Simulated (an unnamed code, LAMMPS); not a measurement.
## Charge trapping in glassy 41CaO-59Al2O3 (mol %) (109 atoms)

Does an extra electron or hole in glassy 41CaO-59Al2O3 (mol %) (109 atoms) stay spread out, or do the atoms trap it?

Method: Kohn-Sham DFT, RPBE, PAW (set soft_2), plane waves, in the unnamed code.

**1. Set-up**

The cell holds 109 atoms: 12 Ca, 34 Al and 63 O. Cell: a = 10.766 Å, b = 10.766 Å, c = 10.766 Å, α = 90.0°, β = 90.0°, γ = 90.0°. 109 atoms (12 Ca, 34 Al, 63 O) placed at random at 3.15 g/cm³, melted at 4000 K for 10 ps at fixed volume with the Morse and Coulomb pair potential with partial charges (Pedone, Malavasi, Menziani, Cormack and Segre, J. Phys. Chem. B 110, 11780 (2006)). Quenched from 4000 K to 300 K at 10 K/ps and fixed volume, held 10 ps at zero pressure.

Limits known from the start: The quench rate of 10 K/ps is many orders above laboratory rates, so the cell is likely richer in defects and strain than a real sample. The network of bonds at the start is that of the classical potential that made the cell, and needn't be the one that DFT or experiment would give. Sampling is at Γ alone, for a cell whose shortest periodic width is 11 Å.

**2. Single point at the start**

The forces at the start show how far the geometry lies from a minimum of this functional.

Contents of input.yaml:

```yaml
crystal:
  lattice:
    - [10.76636, 0.0, 0.0]
    - [0.0, 10.76636, 0.0]
    - [0.0, 0.0, 10.76636]
  atoms:
    - { symbol: Ca, position: [0.50477, 0.49776, 0.85051] }
    - { symbol: Ca, position: [0.76184, 0.98473, 0.00222] }
    - { symbol: Ca, position: [0.40727, 0.41652, 0.55046] }
    - { symbol: Ca, position: [0.66234, 0.2456, 0.78764] }
    - { symbol: Ca, position: [0.22839, 0.80821, 0.48657] }
    - { symbol: Ca, position: [0.84884, 0.74291, 0.51077] }
    - { symbol: Ca, position: [0.4338, 0.8481, 0.22693] }
    - { symbol: Ca, position: [0.59314, 0.72004, 0.0336] }
    - { symbol: Ca, position: [0.03237, 0.80307, 0.70446] }
    - { symbol: Ca, position: [0.4441, 0.01594, 0.50658] }
    - { symbol: Ca, position: [0.3696, 0.84497, 0.76945] }
    - { symbol: Ca, position: [0.05655, 0.28447, 0.54111] }
    - { symbol: Al, position: [0.45978, 0.1168, 0.21727] }
    - { symbol: Al, position: [0.18735, 0.02432, 0.22649] }
    - { symbol: Al, position: [0.45452, 0.07985, 0.92546] }
    - { symbol: Al, position: [0.20549, 0.5501, 0.71029] }
    - { symbol: Al, position: [0.60348, 0.21991, 0.40374] }
    - { symbol: Al, position: [0.17176, 0.70024, 0.21517] }
    - { symbol: Al, position: [0.79583, 0.50363, 0.06538] }
    - { symbol: Al, position: [0.88735, 0.3421, 0.913] }
    - { symbol: Al, position: [0.03589, 0.5785, 0.95484] }
    - { symbol: Al, position: [0.07863, 0.55272, 0.45588] }
    - { symbol: Al, position: [0.92926, 0.77854, 0.12739] }
    - { symbol: Al, position: [0.3677, 0.53691, 0.18299] }
    - { symbol: Al, position: [0.34205, 0.29907, 0.32867] }
    - { symbol: Al, position: [0.83691, 0.41964, 0.36531] }
    - { symbol: Al, position: [0.9749, 0.93069, 0.37168] }
    - { symbol: Al, position: [0.36584, 0.32133, 0.0297] }
    - { symbol: Al, position: [0.28257, 0.68888, 0.96969] }
    - { symbol: Al, position: [0.09541, 0.38248, 0.23811] }
    - { symbol: Al, position: [0.19511, 0.34952, 0.8199] }
    - { symbol: Al, position: [0.5492, 0.75113, 0.50679] }
    - { symbol: Al, position: [0.69248, 0.48108, 0.57066] }
    - { symbol: Al, position: [0.69679, 0.95117, 0.31399] }
    - { symbol: Al, position: [0.92218, 0.49602, 0.67857] }
    - { symbol: Al, position: [0.77211, 0.66412, 0.82172] }
    - { symbol: Al, position: [0.94195, 0.11289, 0.78422] }
    - { symbol: Al, position: [0.71526, 0.2651, 0.14375] }
    - { symbol: Al, position: [0.81116, 0.06138, 0.5561] }
    - { symbol: Al, position: [0.66002, 0.91151, 0.73844] }
    - { symbol: Al, position: [0.5884, 0.51919, 0.35162] }
    - { symbol: Al, position: [0.92724, 0.1727, 0.25737] }
    - { symbol: Al, position: [0.09859, 0.20848, 0.0279] }
    - { symbol: Al, position: [0.7266, 0.70243, 0.26943] }
    - { symbol: Al, position: [0.10364, 0.94219, 0.96501] }
    - { symbol: Al, position: [0.21219, 0.06292, 0.72851] }
    - { symbol: O, position: [0.59067, 0.23253, 0.23304] }
    - { symbol: O, position: [0.00247, 0.61168, 0.5888] }
    - { symbol: O, position: [0.42306, 0.79842, 0.42769] }
    - { symbol: O, position: [0.31549, 0.43232, 0.76111] }
    - { symbol: O, position: [0.17415, 0.86308, 0.23901] }
    - { symbol: O, position: [0.56213, 0.02954, 0.3302] }
    - { symbol: O, position: [0.76011, 0.60413, 0.66942] }
    - { symbol: O, position: [0.6511, 0.3811, 0.42426] }
    - { symbol: O, position: [0.44131, 0.23684, 0.43502] }
    - { symbol: O, position: [0.96002, 0.89644, 0.02971] }
    - { symbol: O, position: [0.7989, 0.07673, 0.81895] }
    - { symbol: O, position: [0.21179, 0.46855, 0.18105] }
    - { symbol: O, position: [0.06044, 0.99862, 0.80856] }
    - { symbol: O, position: [0.99478, 0.47118, 0.33197] }
    - { symbol: O, position: [0.41184, 0.45584, 0.31929] }
    - { symbol: O, position: [0.57359, 0.62857, 0.24016] }
    - { symbol: O, position: [0.80492, 0.65414, 0.12962] }
    - { symbol: O, position: [0.15058, 0.06434, 0.07118] }
    - { symbol: O, position: [0.84351, 0.3771, 0.76996] }
    - { symbol: O, position: [0.15598, 0.6549, 0.36865] }
    - { symbol: O, position: [0.94374, 0.4644, 0.00115] }
    - { symbol: O, position: [0.06226, 0.67468, 0.09197] }
    - { symbol: O, position: [0.78219, 0.91556, 0.62768] }
    - { symbol: O, position: [0.3589, 0.2427, 0.17158] }
    - { symbol: O, position: [0.47956, 0.01913, 0.08081] }
    - { symbol: O, position: [0.56039, 0.59445, 0.5] }
    - { symbol: O, position: [0.71195, 0.56083, 0.93412] }
    - { symbol: O, position: [0.02451, 0.26824, 0.16042] }
    - { symbol: O, position: [0.31591, 0.04552, 0.85951] }
    - { symbol: O, position: [0.55044, 0.83407, 0.64808] }
    - { symbol: O, position: [0.71696, 0.80243, 0.85784] }
    - { symbol: O, position: [0.17872, 0.21803, 0.71844] }
    [... 25 atom lines left out ...]
    - { symbol: O, position: [0.32324, 0.68374, 0.13784] }
    - { symbol: O, position: [0.21259, 0.30333, 0.96968] }
    - { symbol: O, position: [0.01816, 0.86897, 0.50813] }
    - { symbol: O, position: [0.92884, 0.13704, 0.62341] }
    - { symbol: O, position: [0.19454, 0.47604, 0.53962] }
    - { symbol: O, position: [0.67811, 0.80952, 0.40474] }
kpoints:
  mp_grid: { grid: [1, 1, 1] }
hamiltonian:
  xc: rpbe
scf:
  occupations: { method: fixed }
output:
  forces: true
```

Started as:

```console
dft run input.yaml --threads 4 --pin off --max-ram 8192MiB --backend cpu --events-out ev --progress --plain --runs-dir out
```

Numbers of over 12 decimals in the logs are rounded to 6 here.

What it wrote:

```text
Engine: dft, aarch64-unknown-linux-gnu
Pseudopotentials: kind: paw
Pseudopotential: Ca, paw, valence charge 10, recommended cutoff 420 eV (normal), Ca.paw
Pseudopotential: Al, paw, valence charge 3, recommended cutoff 420 eV (normal), Al.paw
Pseudopotential: O, paw, valence charge 6, recommended cutoff 420 eV (normal), O.paw
[... 5 lines on functional and potentials left out ...]
Crystal: 109 atoms, lattice volume = 1247.977 Å³
Basis set: ecut = 420 eV, 24303 PW (Γ), exchange–correlation on 144×144×144 points (8 copies of the dense FFT grid, shifted against one another)
Bands: 409, of which v1, the nominal top of the filled ones, is band 300 counted from 1 (299 counted from 0)
Symmetry: 1 space group operations
Space group: P1 (ITA 1), of the structure as read, at distance tolerance 1.1e-4 Å
k-points: 1
[... 10 lines on functional and potentials left out ...]
Initial density: superposition of atomic densities (neutral atoms: chi_scale 0, normalization atom), corrected by the library's trained network
Initial wavefunctions: pseudopotential atomic-orbital guess
Functional: x = rpbe, c = pbe(β = 0.066725)
SCF iter   1: F=—  HF=-76233.616517 eV  |F-HF|=—  |Δ(HF+E_count)|=         —  Δρ=4.86e-3  dr2=3.63e-1  ethr=1.77e-3  ⟨swp⟩=6.0  Hψ=1283  notcnv=0  defer=107
preconditioner: auto → Resta (q_TF=auto, 2.415 Å⁻¹)  ε∞=3.4  [insulator: Δε(μ)=3.874 eV  Ē_g=16.366 eV  n_scr=304 (ndim 8)  ℏωp=25.2 eV  f_vac=0.034  ε∞_Penn≈3.4]
SCF iter   2: F=—  HF=-76233.562214 eV  |F-HF|=—  |Δ(HF+E_count)|=   5.43e-2  Δρ=2.38e-3  dr2=4.76e-2  ethr=6.06e-5  ⟨swp⟩=4.0  Hψ=588  notcnv=0  defer=107
SCF iter   3: F=—  HF=-76233.563622 eV  |F-HF|=—  |Δ(HF+E_count)|=   1.41e-3  Δρ=9.91e-4  dr2=1.47e-2  ethr=7.93e-6  ⟨swp⟩=4.0  Hψ=528  notcnv=0  defer=90
automatic band count: iteration 3 solves 392 bands in place of 409: the levels show a gap, and the empty bands left out lie too high to hold charge; the band table lists the bands solved (type scf.n_extra_bands for more)
SCF iter   4: F=—  HF=-76233.565065 eV  |F-HF|=—  |Δ(HF+E_count)|=   1.44e-3  Δρ=2.93e-4  dr2=9.66e-4  ethr=2.44e-6  ⟨swp⟩=3.0  Hψ=506  notcnv=0  defer=90
SCF iter   5: F=—  HF=-76233.565461 eV  |F-HF|=—  |Δ(HF+E_count)|=   3.96e-4  Δρ=1.41e-4  dr2=2.22e-4  ethr=1.61e-7  ⟨swp⟩=2.0  Hψ=559  notcnv=0  defer=90
SCF iter   6: F=—  HF=-76233.565688 eV  |F-HF|=—  |Δ(HF+E_count)|=   2.27e-4  Δρ=3.61e-5  dr2=2.01e-5  ethr=3.71e-8  ⟨swp⟩=2.0  Hψ=580  notcnv=0  defer=90
SCF iter   7: F=—  HF=-76233.567750 eV  |F-HF|=—  |Δ(HF+E_count)|=   2.06e-3  Δρ=2.41e-5  dr2=6.14e-6  ethr=3.35e-9  ⟨swp⟩=2.0  Hψ=691  notcnv=0  defer=90
SCF iter   8: F=—  HF=-76233.567754 eV  |F-HF|=—  |Δ(HF+E_count)|=   4.03e-6  Δρ=9.21e-6  dr2=8.82e-7  ethr=1.02e-9  ⟨swp⟩=2.0  Hψ=579  notcnv=0  defer=90
SCF iter   9: F=—  HF=-76233.567755 eV  |F-HF|=—  |Δ(HF+E_count)|=   1.00e-6  Δρ=3.84e-6  dr2=1.46e-7  ethr=1.47e-10  ⟨swp⟩=2.0  Hψ=587  notcnv=0  defer=90
SCF iter  10: F=-76233.567755 eV  HF=-76233.567755 eV  |F-HF|=7.31e-9  |Δ(HF+E_count)|=   5.46e-8  Δρ=1.60e-6  dr2=2.28e-8  ethr=1.67e-11  ⟨swp⟩=4.0  Hψ=1152  notcnv=0
SCF 1 converged in 10 iterations: F = -76233.567755 eV  dr2 = 2.28e-8
  greatest PAW one-centre occupation: 0.995 electrons in one spin orbital (limit 2), on the Ca atom at site 5 (counted from 0), in its partial waves of l = 0
SCF converged after 10 iterations
Free energy (F): -76233.567755 eV
Harris-Foulkes:  -76233.567755 eV  (|F-HF|=7.31e-9)
Internal energy: -76233.567755 eV  (E = F + TS)
E sigma→0 (E₀):  -76233.567755 eV
Fermi energy:    6.485628 eV
--- Per-component energies (eV) ---
  E_band       = -1816.011516
  E_kinetic    = 15550.881853
  E_local      = -33551.983149  (includes V_loc(G=0)·N_el)
  E_nonlocal   = 4057.108189
  E_hartree    = 12209.026200
  E_xc         = -7798.383222
  E_vxc        = -9134.046184  (∫ρ·V_xc dr)
  E_paw        = -36425.929177  (= ΣΔE_a)
  E_vpaw       = -3156.176508  (= ΣTr[D̂ρ^β])
  E_aug_tail   = 0.157255  (compensation charges beyond the density's cutoff)
  E_ewald      = -30271.927139
  E_core_change = -2.518565  (= ΣΔE_core)
  E_smearing   = -0.000000  (= −TS)
  E_closure    = -0.000000  (closes the sum)
  Σ components = -76233.567755   (vs F -76233.567755, Δ=0.00e0)
--- Forces (eV/Å), atoms counted from 1 ---
  atom   1  Ca    -0.13726111    -0.24600492    -0.08347525
  atom   2  Ca     0.04664792     0.62203890    -0.03556719
  atom   3  Ca    -0.11771054     0.60540228     0.91946730
  atom   4  Ca    -0.04402265    -0.49144125    -0.51537146
  atom   5  Ca    -0.53685491    -0.24534756     0.08313979
  atom   6  Ca    -0.59069789    -0.50470783    -0.11679837
  atom   7  Ca    -0.31119943     0.81499505     0.74725730
  atom   8  Ca     0.66814155    -0.35699973    -0.49536199
  atom   9  Ca     0.36703698    -0.44734848     0.65998174
  atom  10  Ca     0.27864919     0.40490614    -0.05749540
  atom  11  Ca     0.06961489     0.06939749     0.22427762
  atom  12  Ca     0.19863107    -0.14972280    -0.41350386
  atom  13  Al     1.66824275    -0.40989166    -1.78195980
  atom  14  Al    -0.50125491    -0.69408823    -0.22641313
[...]
atom 108  O      0.96003489    -0.61167893     1.19716735
  atom 109  O     -0.78602535    -0.64416687     0.05687172
  max |Σ_I F_I| component: 4.18e-4 eV/Å
```

Elapsed: 14 s, on 4 threads of Arm Neoverse V1, shared host; peak memory 1.5 GiB.

The r.m.s. force at the start is 1.1 eV/Å.

**3. Relaxation**

The atoms are relaxed in the fixed cell, aiming at the force tolerance of the input.

Contents of input.yaml:

```yaml
crystal:
  lattice:
    - [10.76636, 0.0, 0.0]
    - [0.0, 10.76636, 0.0]
    - [0.0, 0.0, 10.76636]
  atoms:
    [... the 109 atom lines of step 2 ...]
kpoints:
  mp_grid: { grid: [1, 1, 1] }
hamiltonian:
  xc: rpbe
scf:
  occupations: { method: fixed }
output:
  forces: true
relax:
  f_tol: 0.05
  max_steps: 120
```

What it wrote:

```text
[...]
Crystal: 109 atoms, lattice volume = 1247.977 Å³
Basis set: ecut = 420 eV, 24303 PW (Γ), exchange–correlation on 144×144×144 points (8 copies of the dense FFT grid, shifted against one another)
Bands: 409, of which v1, the nominal top of the filled ones, is band 300 counted from 1 (299 counted from 0)
Symmetry: 1 space group operations
[...]
k-points: 1
[...]
SCF iter   1: F=—  HF=-76233.616515 eV  |F-HF|=—  |Δ(HF+E_count)|=         —  Δρ=4.86e-3  dr2=3.63e-1  ethr=1.77e-3  ⟨swp⟩=6.0  Hψ=1283  notcnv=0  defer=107
[...]
SCF iter   7: F=-76233.567752 eV  HF=-76233.567751 eV  |F-HF|=1.32e-6  |Δ(HF+E_count)|=   3.78e-5  Δρ=2.16e-5  dr2=5.36e-6  ethr=3.33e-9  ⟨swp⟩=3.0  Hψ=984  notcnv=0
SCF 1 converged in 7 iterations: F = -76233.567752 eV  dr2 = 5.36e-6
[...]
relax step   1: F+E_penalty+E_count = -76233.56775187 eV  Δ(F+E_penalty+E_count) = +0.000e0 eV  max|allowed force component| = 4.214e0 eV/Å  Δτ_max = 0.0000 Å  (7 SCF iters, dr2 threshold 6.25e-5 eV, accepted)
[... from here on, the SCF cycles and remarks between the steps are left out ...]
relax step   2: F+E_penalty+E_count = -76238.83324703 eV  Δ(F+E_penalty+E_count) = -5.265e0 eV  max|allowed force component| = 2.544e0 eV/Å  Δτ_max = 0.1949 Å  (7 SCF iters, dr2 threshold 1.00e-4 eV, accepted)
relax step   3: F+E_penalty+E_count = -76241.29805127 eV  Δ(F+E_penalty+E_count) = -2.465e0 eV  max|allowed force component| = 3.217e-1 eV/Å  Δτ_max = 0.2000 Å  (7 SCF iters, dr2 threshold 1.00e-4 eV, accepted)
relax step   4: F+E_penalty+E_count = -76241.50723148 eV  Δ(F+E_penalty+E_count) = -2.092e-1 eV  max|allowed force component| = 3.485e-1 eV/Å  Δτ_max = 0.2000 Å  (8 SCF iters, dr2 threshold 6.47e-6 eV, accepted)
relax step   5: F+E_penalty+E_count = -76241.73894850 eV  Δ(F+E_penalty+E_count) = -2.317e-1 eV  max|allowed force component| = 2.042e-1 eV/Å  Δτ_max = 0.2000 Å  (7 SCF iters, dr2 threshold 7.59e-6 eV, accepted)
relax step   6: F+E_penalty+E_count = -76241.85243915 eV  Δ(F+E_penalty+E_count) = -1.135e-1 eV  max|allowed force component| = 1.365e-1 eV/Å  Δτ_max = 0.2000 Å  (7 SCF iters, dr2 threshold 1.43e-5 eV, accepted)
relax step   7: F+E_penalty+E_count = -76241.87441022 eV  Δ(F+E_penalty+E_count) = -2.197e-2 eV  max|allowed force component| = 1.511e-1 eV/Å  Δτ_max = 0.0440 Å  (6 SCF iters, dr2 threshold 6.40e-6 eV, accepted)
relax step   8: F+E_penalty+E_count = -76241.89075111 eV  Δ(F+E_penalty+E_count) = -1.634e-2 eV  max|allowed force component| = 4.215e-2 eV/Å  Δτ_max = 0.0595 Å  (7 SCF iters, dr2 threshold 1.02e-5 eV, accepted)
relax step   9: F+E_penalty+E_count = -76241.89075131 eV  Δ(F+E_penalty+E_count) = -2.065e-7 eV  max|allowed force component| = 4.211e-2 eV/Å  Δτ_max = 0.0000 Å  (4 SCF iters, accepted)
SCF converged after 4 iterations
Free energy (F): -76241.890751 eV
[...]
Internal energy: -76241.890751 eV  (E = F + TS)
E sigma→0 (E₀):  -76241.890751 eV
Fermi energy:    6.274478 eV
[...]
Σ components = -76241.890751   (vs F -76241.890751, Δ=0.00e0)
--- Forces (eV/Å), atoms counted from 1 ---
  atom   1  Ca     0.01227918     0.01761736    -0.01032188
  atom   2  Ca     0.01445600     0.01342855     0.01192088
  atom   3  Ca    -0.00484430     0.00000533     0.00252876
  atom   4  Ca     0.00221247     0.01492558     0.00404937
[...]
atom 109  O      0.00902021     0.00853480    -0.00284418
  max |Σ_I F_I| component: 2.46e-4 eV/Å
--- Relaxed structure (9 steps of the walk, 9 accepted, 0 SCFs on fresh bases) ---
  F+E_penalty+E_count = -76241.89075131 eV   max|allowed force component| = 4.211e-2 eV/Å
  atoms:
    - { symbol: Ca, position: [0.503124, 0.488098, 0.850968] }
    - { symbol: Ca, position: [0.751370, 0.989114, 0.015337] }
    - { symbol: Ca, position: [0.397150, 0.415179, 0.561338] }
    - { symbol: Ca, position: [0.657546, 0.230629, 0.753983] }
[...]
- { symbol: O, position: [0.667122, 0.803620, 0.405502] }
```

Run time: 88 s. Hardware: 4 threads; peak memory 1.5 GiB.

The relaxation converged after 9 steps, 8.32 eV below its start, with a largest force component of 0.042 eV/Å.

(Continued in part 2 of 4.)

[Logs are printed without paths, hosts, clocks, repeated set-up lines and the standing remarks that a program may print on its own settings, such as how far it seeks lower states.]

[Hosts, paths, dates, database ids (printed as entryN), source tags and the programs' standing remarks are cut or masked in the printed files.]
